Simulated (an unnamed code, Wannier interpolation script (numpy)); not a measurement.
**SrHg: Hall response at cheaper and tighter settings**

Aim: repeat the whole chain for SrHg with tighter settings, and see what each step buys.

Method: PBE, plane waves, spinors with spin–orbit coupling; Wannier interpolation on the unnamed code's states.

Most raw output is cut from this account.

**1. The structure**

Symmetry: Pm-3m, No. 221, cubic system. The conventional cell has a = 3.955 Å, b = 3.955 Å, c = 3.955 Å, α = 90.00°, β = 90.00°, γ = 90.00°. Nearest to Sr lie 8 Hg at 3.43 Å. Nearest to Hg lie 8 Sr at 3.43 Å. Farther neighbours are not listed.

The cell is taken from the Crystallography Open Database. 

**2. The state with spin–orbit coupling, the unnamed code**

A spin Hall current needs spin–orbit coupling here, so the states are spinors from the start. The run fixes the density and the energy scale for the windows of the Wannier step. A path through the zone is solved too, as a test for the model.

input.yaml reads:

```yaml
crystal:
  lattice:
    - [3.955, 0.0, 0.0]
    - [0.0, 3.955, 0.0]
    - [0.0, 0.0, 3.955]
  atoms:
    - { symbol: Sr, position: [0.5, 0.5, 0.5] }
    - { symbol: Hg, position: [0.0, 0.0, 0.0] }
kpoints:
  mp_grid: { grid: [4, 4, 4] }
  band_path:
    path:
      - [0.0, 0.0, 0.0]
      - [0.0, 0.5, 0.0]
      - [0.5, 0.5, 0.0]
      - [0.0, 0.0, 0.0]
      - [0.5, 0.5, 0.5]
      - [0.0, 0.5, 0.0]
    npoints: 15
scf:
  occupations: { method: fermi_dirac, width: 0.05 }
  n_extra_bands: 24
  max_iter: 120
hamiltonian:
  xc: pbe
magnetization:
  noncollinear: true
  spin_orbit: true
output:
  write_bands: true
  eigenvalues: true
checkpoint:
  write: ck
```

On the command line:

```console
$ dft run input.yaml --threads 4 --pin off --max-ram 9216MiB --backend cpu --events-out ev --progress --plain --runs-dir out
```

Run time: 5.1 s. Hardware: 4 threads of Intel Xeon 6975P-C (Granite Rapids), shared host; peak memory 0.64 GiB; 19 s of CPU time.

Read from the output:

```yaml
fermi_energy: 10.68 eV
```

The run, held to time reversal, converged; its Fermi energy lies at 10.68 eV on this program's zero.

**3. Wannier functions**

Hall sums need up to millions of k-points, far too many to solve directly. Wannier functions carry the Hamiltonian from a coarse mesh to any point. States in the frozen window are kept exactly on the mesh, and the wide outer window gives the s and p orbitals states to project on.

Trial orbitals: Sr 5s, Sr 5p, Sr 4d, Hg 6s, Hg 6p and Hg 5d (36 spinor functions). The windows are counted from the Fermi energy of the run before: outer to 25.2 eV above it, frozen to 2.0 eV.

input.yaml, the sections that differ from step 2:

```yaml
kpoints:
  mp_grid: { grid: [4, 4, 4] }
checkpoint:
  read: ck
output:
  wannier:
    kmesh: [3, 3, 3]
    projections:
      - { species: Sr, l: s, shell: 5 }
      - { species: Sr, l: p, shell: 5 }
      - { species: Sr, l: d, shell: 4 }
      - { species: Hg, l: s, shell: 6 }
      - { species: Hg, l: p, shell: 6 }
      - { species: Hg, l: d, shell: 5 }
    seedname: w
    disentanglement: { window: [2.18, 35.93], frozen_window: [2.18, 12.68] }
# crystal, scf, hamiltonian, magnetization: as in step 2
```

The job ended after 3.2 s (4 threads; peak memory 0.61 GiB).

The run wrote the overlaps, projections and energies for the next step.

**4. Berry-phase sums**

The spin Berry curvature peaks sharply where spin–orbit coupling splits states near the Fermi energy, so the sum is repeated on finer meshes, and a temperature smooths the occupation step.

A script picks the subspace from the projections, lowers the spread by a short descent, and takes spin and orbital operators from the orthonormalised projections. Pairs of states closer than 0.02 eV are damped in the spin and orbital sums (the key broadening serves the optics alone). Meshes are rounded to multiples of the Wannier mesh, and the results are averaged over the point group, which imposes its zeros and equalities. The tops of the windows are set anew from the energies on the Wannier mesh. 

berry.in reads:

```
seed = w
model = projections
fermi_energy = 10.67997
temperature = 100
threads = 4
electrons = 14
meshes = 24 24 24  54 54 54  78 78 78
reduce_mesh = true
outer_window = 2.18 35.06
frozen_window = 2.18 12.68
subspace_iterations = 15
spread_steps = 150
start = atomic
broadening = 0.1
bands_file = bands.tsv
path = 0 0 0  0 0.5 0  0.5 0.5 0  0 0 0  0.5 0.5 0.5  0 0.5 0
check_window = 1.5
```

On the command line:

```console
$ python berry.py berry.in
```

The job ended after 26 s (4 threads; peak memory 0.24 GiB).

The model misses the run's bands near the Fermi energy by more than 50 meV r.m.s. or 400 meV, so its sums are not taken as properties.

Numbers from this step:

```
least singular value of the projections            : 0.08459
miss along the path near the Fermi energy, r.m.s.  : 0.2249 eV
miss along the path near the Fermi energy, largest : 0.7552 eV
```

**5. SCF on spinors, the unnamed code**

The chain is run anew with the self-consistent mesh, the Wannier mesh and the top of the frozen window raised together, so their effects aren't told apart.

input.yaml, the sections that differ from step 3:

```yaml
kpoints:
  mp_grid: { grid: [5, 5, 5] }
  band_path:
    path:
      - [0.0, 0.0, 0.0]
      - [0.0, 0.5, 0.0]
      - [0.5, 0.5, 0.0]
      - [0.0, 0.0, 0.0]
      - [0.5, 0.5, 0.5]
      - [0.0, 0.5, 0.0]
    npoints: 15
output:
  write_bands: true
  eigenvalues: true
checkpoint:
  write: ck
# crystal, scf, hamiltonian, magnetization: as in step 3
```

On the command line:

```console
$ dft run input.yaml --threads 4 --pin off --max-ram 9216MiB --backend cpu --events-out ev --progress --plain --runs-dir out
```

Wall time 4.6 s (4 threads); peak memory 0.65 GiB.

This step gave:

```
Fermi energy : 10.55 eV
```

The run, held to time reversal, converged; its Fermi energy lies at 10.55 eV on this program's zero.

Against the run before, the free energy moves by -38 meV an atom.

**6. Overlaps and projections**

The Wannier step is made anew for this run.

Trial orbitals: Sr 5s, Sr 5p, Sr 4d, Hg 6s, Hg 6p and Hg 5d (36 spinor functions). The windows are counted from the Fermi energy of the run before: outer to 25.2 eV above it, frozen to 3.0 eV.

input.yaml, the sections that differ from step 5:

```yaml
kpoints:
  mp_grid: { grid: [5, 5, 5] }
checkpoint:
  read: ck
output:
  wannier:
    kmesh: [4, 4, 4]
    projections:
      - { species: Sr, l: s, shell: 5 }
      - { species: Sr, l: p, shell: 5 }
      - { species: Sr, l: d, shell: 4 }
      - { species: Hg, l: s, shell: 6 }
      - { species: Hg, l: p, shell: 6 }
      - { species: Hg, l: d, shell: 5 }
    seedname: w
    disentanglement: { window: [2.18, 35.8], frozen_window: [2.18, 13.55] }
# crystal, scf, hamiltonian, magnetization: as in step 5
```

The job ended after 9.7 s (4 threads; peak memory 0.88 GiB; 33 s of CPU time).

The run wrote the overlaps, projections and energies for the next step.

**7. Sums over the zone**

The script again builds its own model from the overlaps and sums it.

berry.in reads:

```
seed = w
model = projections
fermi_energy = 10.55158
temperature = 100
threads = 4
electrons = 14
meshes = 24 24 24  52 52 52  80 80 80
reduce_mesh = true
outer_window = 2.18 35.67
frozen_window = 2.18 13.55
subspace_iterations = 15
spread_steps = 150
start = atomic
broadening = 0.2
bands_file = bands.tsv
path = 0 0 0  0 0.5 0  0.5 0.5 0  0 0 0  0.5 0.5 0.5  0 0.5 0
check_window = 1.5
```

On the command line:

```console
$ python berry.py berry.in
```

Wall time 27 s (4 threads); peak memory 0.31 GiB; 93 s of CPU time.

The model follows the run's bands within 1.5 eV of the Fermi energy to 18 meV r.m.s. and 61 meV at worst, inside the 50 and 400 meV that were set as limits.

On the meshes from coarse to fine the spin Hall component z:xy at 100 K reads -54, -55 and -54 (hbar/e) S/cm. The last step changes it by under 1 %, so at the Fermi energy the sum has settled for this model.

**8. Self-consistent run, the unnamed code**

The chain is run anew with the self-consistent mesh and the top of the frozen window raised together, so their effects aren't told apart.

input.yaml, the sections that differ from step 6:

```yaml
kpoints:
  mp_grid: { grid: [7, 7, 7] }
  band_path:
    path:
      - [0.0, 0.0, 0.0]
      - [0.0, 0.5, 0.0]
      - [0.5, 0.5, 0.0]
      - [0.0, 0.0, 0.0]
      - [0.5, 0.5, 0.5]
      - [0.0, 0.5, 0.0]
    npoints: 15
output:
  write_bands: true
  eigenvalues: true
checkpoint:
  write: ck
# crystal, scf, hamiltonian, magnetization: as in step 6
```

On the command line:

```console
$ dft run input.yaml --threads 4 --pin off --max-ram 9216MiB --backend cpu --events-out ev --progress --plain --runs-dir out
```

Elapsed: 5.2 s, on 4 threads; peak memory 0.62 GiB; 19 s of CPU time.

Numbers from this step:

| Quantity | Value |
| --- | --- |
| Fermi energy | 10.48 eV |

The run, held to time reversal, converged; its Fermi energy lies at 10.48 eV on this program's zero.

Against the run before, the free energy moves by 15 meV an atom.

**9. Overlaps and projections**

Trial orbitals: Sr 5s, Sr 5p, Sr 4d, Hg 6s, Hg 6p and Hg 5d (36 spinor functions). The windows are counted from the Fermi energy of the run before: outer to 25.2 eV above it, frozen to 4.0 eV.

input.yaml, the sections that differ from step 8:

```yaml
kpoints:
  mp_grid: { grid: [7, 7, 7] }
checkpoint:
  read: ck
output:
  wannier:
    kmesh: [4, 4, 4]
    projections:
      - { species: Sr, l: s, shell: 5 }
      - { species: Sr, l: p, shell: 5 }
      - { species: Sr, l: d, shell: 4 }
      - { species: Hg, l: s, shell: 6 }
      - { species: Hg, l: p, shell: 6 }
      - { species: Hg, l: d, shell: 5 }
    seedname: w
    disentanglement: { window: [2.2, 35.73], frozen_window: [2.2, 14.48] }
# crystal, scf, hamiltonian, magnetization: as in step 8
```

It took 10 s on 4 threads; peak memory 0.87 GiB.

The run wrote the overlaps, projections and energies for the next step.

**10. Interpolation on dense meshes**

berry.in reads:

```
seed = w
model = projections
fermi_energy = 10.48272
temperature = 100
threads = 4
electrons = 14
meshes = 24 24 24  52 52 52  80 80 80
reduce_mesh = true
outer_window = 2.2 35.67
frozen_window = 2.2 14.48
subspace_iterations = 15
spread_steps = 150
start = atomic
broadening = 0.05
bands_file = bands.tsv
path = 0 0 0  0 0.5 0  0.5 0.5 0  0 0 0  0.5 0.5 0.5  0 0.5 0
check_window = 1.5
```

On the command line:

```console
$ python berry.py berry.in
```

The job ended after 26 s (4 threads; peak memory 0.33 GiB; 92 s of CPU time).

Counting electrons on the dense mesh moves the Fermi energy by +77 meV from the typed one; the mesh and smearing of the self-consistent run and the miss of the model all enter. All sums of the script use the moved value.

The model follows the run's bands within 1.5 eV of the Fermi energy to 16 meV r.m.s. and 49 meV at worst, inside the 50 and 400 meV that were set as limits.

On the meshes from coarse to fine the spin Hall component z:xy at 100 K reads -55, -57 and -57 (hbar/e) S/cm. The last step changes it by under 1 %, so at the Fermi energy the sum has settled for this model.

**11. Side by side**

```csv
run,spin Hall conductivity ((hbar/e) S/cm),"miss along the path near the Fermi energy, r.m.s. (eV)",core-minutes
"420 eV, SCF 5×5×5, Wannier 4×4×4",-54,0.0180,2.7
"420 eV, SCF 7×7×7, Wannier 4×4×4",-57,0.0161,2.8
```

The runs together, line z:xy. The spin Hall conductivity, z:xy by shift of the Fermi energy, zero at the neutral filling; values in (hbar/e) S/cm:

```csv
shift of the Fermi energy (eV),"420 eV, SCF 5×5×5, Wannier 4×4×4","420 eV, SCF 7×7×7, Wannier 4×4×4"
-1.50,2.2,2.3
-1.35,4.1,4.2
-1.20,23.5,22.4
-1.05,59.9,56.3
-0.95,80,75.3
-0.80,93.7,91.3
-0.65,16.3,22
-0.50,-117,-113
-0.35,-165,-163
-0.20,-136,-138
-0.05,-81.3,-84.5
0.00,-54.5,-56.7
0.05,-20.1,-20.9
0.20,126,125
0.35,165,170
0.50,178,186
0.65,177,186
0.80,162,164
0.95,123,116
1.05,81.7,64.2
1.20,30.7,10.2
1.35,2.6,-15.4
1.50,-23.2,-23.9
```

**12. Results**

- spin Hall conductivity z:xy, 420 eV, SCF 5×5×5, Wannier 4×4×4: -54 (hbar/e) S/cm
- spin Hall conductivity z:xy, 420 eV, SCF 7×7×7, Wannier 4×4×4: -57 (hbar/e) S/cm

What this shows: Runs whose values don't stand are left out. From the first to the last of the runs compared the spin Hall conductivity goes from -54 to -57 (hbar/e) S/cm, at 1.0 times the cost; the last two runs agree within 6 %. Only the intrinsic part is computed; wherever there are carriers, scattering adds side-jump and skew parts of either sign.

[Logs and program files are shortened in this print: banners, set-up blocks, solver, clock and traceback lines can be left out without a mark of their own.]

[Logs are printed without paths, hosts, clocks, repeated set-up lines and the standing remarks that a program may print on its own settings, such as how far it seeks lower states.]

[Hosts, paths, dates, database ids (printed as entryN), source tags and the programs' standing remarks are cut or masked in the printed files.]

[Where a cell is said to come from a database of computed structures, the database is the Materials Project.]

[Lattice constants of own cells that a recipe calls measured were typed without a cited source.]
